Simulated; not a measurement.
# H_i (bond centre, by S) (0) in a 48-atom cell of LaS2 (P2_1/c), part 2 of 2

Aim: the structure, spin and electronic states of H_i (bond centre, by S) in LaS2 (P2_1/c) with charge 0. The model is a cell of 48 host atoms with 1 H put in.

Plane-wave PAW DFT, PBEsol; relaxation and single points of a defect supercell.

So far. Step 2 (Geometry, PBEsol): Among the atoms that came to bonding distance: S19–S21 2.15 Å (from 3.08).

## Step 3: Single point

Level of this step: plane-wave PAW DFT, PBEsol; single point of a neutral defect supercell on the structure relaxed with PBEsol.

This run also reports how far each state near the gap is spread, and the spin density at the nuclei.

The input, q0_M1.point/input.yaml:

```yaml
crystal:
  checkpoint: "../q0_M1.relax.run"
  host: checkpoint
basis:
  ecutwfc: 420
  xc_grid: 2
hamiltonian:
  xc: pbesol
kpoints:
  mp_grid: { grid: [1, 1, 1] }
magnetization:
  spin_polarized: true
  initial_magnetization: 1
  spin_locking: { lock_magnetization: hard }
scf:
  occupations: { method: fixed }
  max_iter: 60
output:
  forces: true
  eigenvalues: true
  charged_corrections:
    epsilon: [[8.03, 0.0, 0.07], [0.0, 9.13, 0.0], [0.07, 0.0, 10.73]]
    static_epsilon: [[16.66, 0.0, -0.42], [0.0, 20.71, 0.0], [-0.42, 0.0, 22.39]]
    defect_position: [0.25, 0.25, 0.0]
  eigenstates: { localisation: true }
  populations: true
  efg: {}
checkpoint:
  read: "../q0_M1.relax.run"
  write: "../q0_M1.point.run"
  compress: false
  write_wavefunctions: false
  write_every: 100000
```

Started as:

```console
> dft run input.yaml --threads 4 --pin off --max-ram 6594MiB --backend cpu --events-out ev --progress --plain --runs-dir out
```

Numbers of over 12 decimals in the logs are rounded to 6 here.

What it wrote:

```text
[...]
crystal.checkpoint: the structure is that of <dir>, a `relax` run, at its step 22: its result, under pbesol at a charge of 0 e; 49 atoms read, 0 with a starting moment; crystal.structure_sha256 for this input is
La: projections on atomic orbitals take those of the free atom [Kr 4d10] 4f0 5s2 5p6 5d1 6s2, of charge +0.00 (hamiltonian.pseudopotentials.projection_atoms); the dataset's partial waves leave at most 1.9e-5 of an orbital's norm unspanned inside its sphere
La: output.efg is read without spin–orbit coupling, which moves field gradients at and beside such atoms by some per cent and up to a factor of two; PAW files take it under magnetization.noncollinear and magnetization.spin_orbit
[...]
Crystal: 49 atoms, lattice volume = 1065.931 Å³
Basis set: ecut = 420 eV, 20813 PW (Γ), exchange–correlation on 180×180×180 points (8 copies of the dense FFT grid, shifted against one another)
Bands: 234, of which v1, the nominal top of the filled ones, is band 185 counted from 1 (184 counted from 0)
Symmetry: 1 space group operations
[...]
k-points: 1
[...]
Stability of the state it starts from, as read at its close in the collinear treatment: not read negative (Ritz values of 1 − χ₀K, real part plus size of imaginary part, from 1.1 to 2.1, by its mixing steps under no symmetry); [...]
Starting moments: Σ|m| = 1 μB on 49 of 49 sites; this step starts from the density that it was given
[...]
SCF iter   1: F=—  HF=-127004.427060 eV  |F-HF|=—  |Δ(HF+E_count)|=         —  Δρ=6.24e-7 (↑6.22e-7 ↓6.24e-7)  dr2=1.68e-8  dr2_m=7.27e-12  M=1.000 μB ∫|m|=1.180 μB  β_m=0.30  ethr=1.44e-11  ⟨swp⟩=4.0  Hψ=1146  notcnv=0
[...]
SCF iter   2: F=-127004.427060 eV  HF=-127004.427060 eV  |F-HF|=1.67e-9  |Δ(HF+E_count)|=   1.21e-9  Δρ=4.69e-7 (↑4.67e-7 ↓4.69e-7)  dr2=8.56e-9  dr2_m=3.61e-12  M=1.000 μB ∫|m|=1.180 μB  ethr=4.55e-12  ⟨swp⟩=2.0  Hψ=703  notcnv=0
SCF 1 converged in 2 iterations: F = -127004.427060 eV  dr2 = 8.56e-9
[...]
SCF converged after 2 iterations
[...]
Magnetization: 1.0000 μB (185.0000 up, 184.0000 down)
Absolute magnetization: 1.1935 μB (∫|ρ↑−ρ↓|, with the PAW one-centre terms)
[...]
Per-site moments (μB) at R_I (Å): [(0.017428, 1.187026), (0.016949, 1.176248), (0.017464, 1.174128), [... 46 left out ...]
Free energy (F): -127004.427060 eV
[...]
Internal energy: -127004.427060 eV  (E = F + TS)
E sigma→0 (E₀):  -127004.427060 eV
Fermi energy:    9.911228 (↑ 9.911228, ↓ 9.602476) eV
[...]
--- Forces (eV/Å), atoms counted from 1 ---
  atom   1  La    -0.00009432     0.00054773    -0.00113672
  atom   2  La    -0.00118845    -0.00092927    -0.00020740
  [... 6 atoms left out ...]
  atom   9  La    -0.00194118     0.00355805     0.00039018
  [... 11 atoms left out ...]
  atom  21  S      0.00209882     0.00584120     0.00883742
  [... 1 atom left out ...]
  atom  23  S      0.00125192    -0.00201676    -0.00003624
  [... 1 atom left out ...]
  atom  25  S      0.00066715    -0.00112062     0.00127867
  [... 3 atoms left out ...]
  atom  29  S      0.00079271     0.00278940    -0.00073005
  [... 1 atom left out ...]
  atom  31  S      0.00036980     0.00151422    -0.00021431
  [... 1 atom left out ...]
  atom  33  S      0.00102530     0.00035827    -0.00081378
  [... 7 atoms left out ...]
  atom  41  S      0.00127200     0.00078193     0.00084124
  [... 7 atoms left out ...]
  atom  49  H      0.00026442    -0.00380490     0.00077250
  max |Σ_I F_I| component: 2.16e-5 eV/Å
--- PAW observables at the nuclei: V_zz in 10²¹ V/m², potentials from the cell's mean, atoms counted from 1 ---
  atom   1  La V_zz =    -5.336496   η = 0.6965   by run symmetry: allowed
            electrostatic potential = -9875.000537 V   contact ρ = 2244015.059610 e/Å³   contact ρ_s (e/Å³): all electrons -0.135513, valence -0.135838
  [... 14 lines on atoms farther from the defect left out ...]
  atom   9  La V_zz =    -5.071283   η = 0.0975   by run symmetry: allowed
[...]
atom  21  S  V_zz =   +24.306215   η = 0.1373   by run symmetry: allowed
[...]
atom  23  S  V_zz =   +21.437245   η = 0.1212   by run symmetry: allowed
[...]
atom  25  S  V_zz =   +21.494348   η = 0.1299   by run symmetry: allowed
[...]
atom  29  S  V_zz =   +14.649699   η = 0.0782   by run symmetry: allowed
[...]
atom  31  S  V_zz =   +23.246399   η = 0.1419   by run symmetry: allowed
[...]
atom  33  S  V_zz =    -1.728486   η = 0.6271   by run symmetry: allowed
[...]
atom  41  S  V_zz =    -2.166222   η = 0.8153   by run symmetry: allowed
[...]
atom  49  H  V_zz =    +1.587204   η = 0.0516   by run symmetry: allowed
[...]
--- Band table (eV) ---
[...]
--- Löwdin populations: 49 sites ---
  site symbol       q [e]    m [muB]
     0     La     10.5478     0.0618
     1     La     10.5869     0.0627
  [... 6 atoms left out ...]
     8     La     10.5400     0.0637
  [... 11 atoms left out ...]
    20      S      6.0934    -0.0000
  [... 1 atom left out ...]
    22      S      6.0915     0.0000
  [... 1 atom left out ...]
    24      S      6.0575     0.0004
  [... 3 atoms left out ...]
    28      S      6.1271     0.0016
  [... 1 atom left out ...]
    30      S      6.0421    -0.0001
  [... 1 atom left out ...]
    32      S      6.3022    -0.0053
  [... 7 atoms left out ...]
    40      S      6.3101    -0.0048
  [... 7 atoms left out ...]
    48      H      0.8868     0.0000
  spilling = 0.004320 (of n_electrons = 369.000000)
```

The job ended after 18 s (4 threads of Arm Neoverse V2, shared host; peak memory 1.9 GiB; 68 s of CPU time).

States next to the filling edge at the first k-point, on the run's own zero (eigenstates.tsv). The participation number counts the atoms that a state is spread over, of 49; bands count from 0.

```tsv
spin	band	energy (eV)	occupation	participation	largest share on	share
down	178	8.572	1.00	26.4	S40	0.08
down	179	8.649	1.00	22.6	S21	0.09
down	180	8.780	1.00	19.9	S17	0.13
down	181	9.244	1.00	30.2	S34	0.05
down	182	9.410	1.00	12.5	S30	0.15
down	183	9.602	1.00	13.6	S27	0.15
down	184	10.021	0.00	34.8	La7	0.04
down	185	11.184	0.00	12.9	S28	0.18
down	186	11.277	0.00	16.8	S21	0.14
down	187	11.366	0.00	32.4	La1	0.05
down	188	11.408	0.00	31.2	La12	0.04
up	179	8.646	1.00	22.6	S21	0.09
up	180	8.778	1.00	19.9	S17	0.13
up	181	9.244	1.00	30.3	S34	0.05
up	182	9.407	1.00	12.5	S30	0.15
up	183	9.600	1.00	13.7	S27	0.14
up	184	9.911	1.00	34.8	La7	0.04
up	185	11.180	0.00	13.0	S28	0.18
up	186	11.258	0.00	26.0	S21	0.10
up	187	11.307	0.00	35.7	La14	0.05
up	188	11.340	0.00	33.1	La12	0.04
up	189	11.521	0.00	23.0	S27	0.09
```

Under PBEsol at the zone centre alone, the highest filled state is spin up, spread over 35 of 49 atoms, and the lowest empty one, 0.11 eV above it, is spin down, spread over 35 of 49 atoms.

Valence electrons by atom (Löwdin), nearest atoms first, with the excess over far atoms of the same element, which can also hold differences between inequivalent host sites (the log counts sites from 0):

```tsv
atom	distance from the centre (Å)	electrons	excess
S29	0.97	6.127	-0.063
H49	1.25	0.887	-
S21	1.90	6.093	-0.097
La1	2.73	10.548	-0.038
La9	2.75	10.540	-0.046
S33	3.26	6.302	0.112
S41	3.29	6.310	0.120
S31	3.44	6.042	-0.148
```

The atoms' spheres hold 0.27 of the 1 μB, none over 0.02 μB.

Contact couplings A = (2/3) μ0 ge μB gN μN ρs / (2S h), for each element's most abundant magnetic isotope:

```tsv
atom	isotope	distance from the centre (Å)	contact spin density (e/Å³)	A (MHz)
La7	139La	4.01	-0.162	-15.3
La5	139La	4.92	-0.159	-15.0
La3	139La	3.95	-0.150	-14.1
La16	139La	6.43	-0.148	-14.0
La12	139La	6.58	-0.146	-13.8
La9	139La	2.75	-0.146	-13.7
La11	139La	3.94	-0.144	-13.6
La10	139La	6.05	-0.140	-13.2
La2	139La	6.05	-0.139	-13.1
La14	139La	5.66	-0.138	-13.0
```

From the caveats of place-levels on the PBEsol run of this state at the zone centre alone, each cut to its opening words:

- charge 0 (1 μB): its only k-point is the zone centre, where a defect's energies can be off by tenths of an eV or more
- charge 0 (1 μB): its alignment with the host at atomic sites is doubtful: the mean over the far sites moves by -0.0697 eV from their farther parts to their nearer, more than [...]
- charge 0 (1 μB): the far atoms show a dipole or second moment of the defect's charge, for which the correction takes or leaves out 1.257 eV: further moments aren't read, and [...]
- charge 0 (1 μB): its displacements don't fall off away from the defect: farther atoms stand 0.062 Å off the host's places
- charge 0 (1 μB): flagged: stability check not made

## Step 4: Results

```json
{
  "charge": "0",
  "total moment": "1.00 μB, locked in the input",
  "energy gained in the first finished relaxation of this state as set up": "8.50 eV, from the start as set up",
  "largest displacement from the places given at the start": "1.26 Å",
  "neighbours of H49": "S 1.40, S 2.46, S 2.46, S 2.54, S 2.59, La 2.71 Å",
  "highest filled state at the first k-point": "spin up, spread over 35 of 49 atoms",
  "lowest empty state at the first k-point": "0.11 eV above it, spin down, spread over 35 of 49 atoms"
}
```

What this shows: At charge 0 the cell relaxes by 8.50 eV from its start (a figure that depends in part on that start) in its first finished relaxation; after the last one (PBEsol) atoms stand up to 1.26 Å from the places given at the start; at the first k-point the highest filled state is spread over 35 of 49 atoms and the lowest empty one lies 0.11 eV above it. place-levels (PBEsol) holds charge 0 at 1 μB, and puts (+1/0) at 0.38 eV and (0/−1) at 0.47 eV (with band filling) above the valence top, with a gap of 0.42 eV. The energy fell by 8.504 eV from the randomly displaced start; against the sites as typed, H49 ends farthest off, by 1.26 Å, once the mean shift is taken out. H49 ends 1.25 Å from where it was put, so the defect's name tells the start alone. Under PBEsol the spin or a carrier reads as spread out; as far as it is, those hyperfine couplings shrink as the cell grows and aren't those of a centre alone. Keep in mind: sampling at the zone centre alone can move energies of charged and open-shell states by tenths of an eV or more in cells of this size; the images are only 8.1 Å apart; PBEsol makes the gap too small and tends to spread out bound carriers; spin–orbit coupling, which can matter with heavy atoms, is left out.

[Logs are printed without paths, hosts, clocks, repeated set-up lines and the standing remarks that a program may print on its own settings, such as how far it seeks lower states.]

[Hosts, paths, dates, database ids (printed as entryN), source tags and the programs' standing remarks are cut or masked in the printed files.]

[A defect's name tells the site on which it was built; relaxed atoms can leave that site.]

[For some hosts the program warned that the k-mesh of the response run may be too coarse for force constants and the static dielectric constant; such warnings are not shown here.]
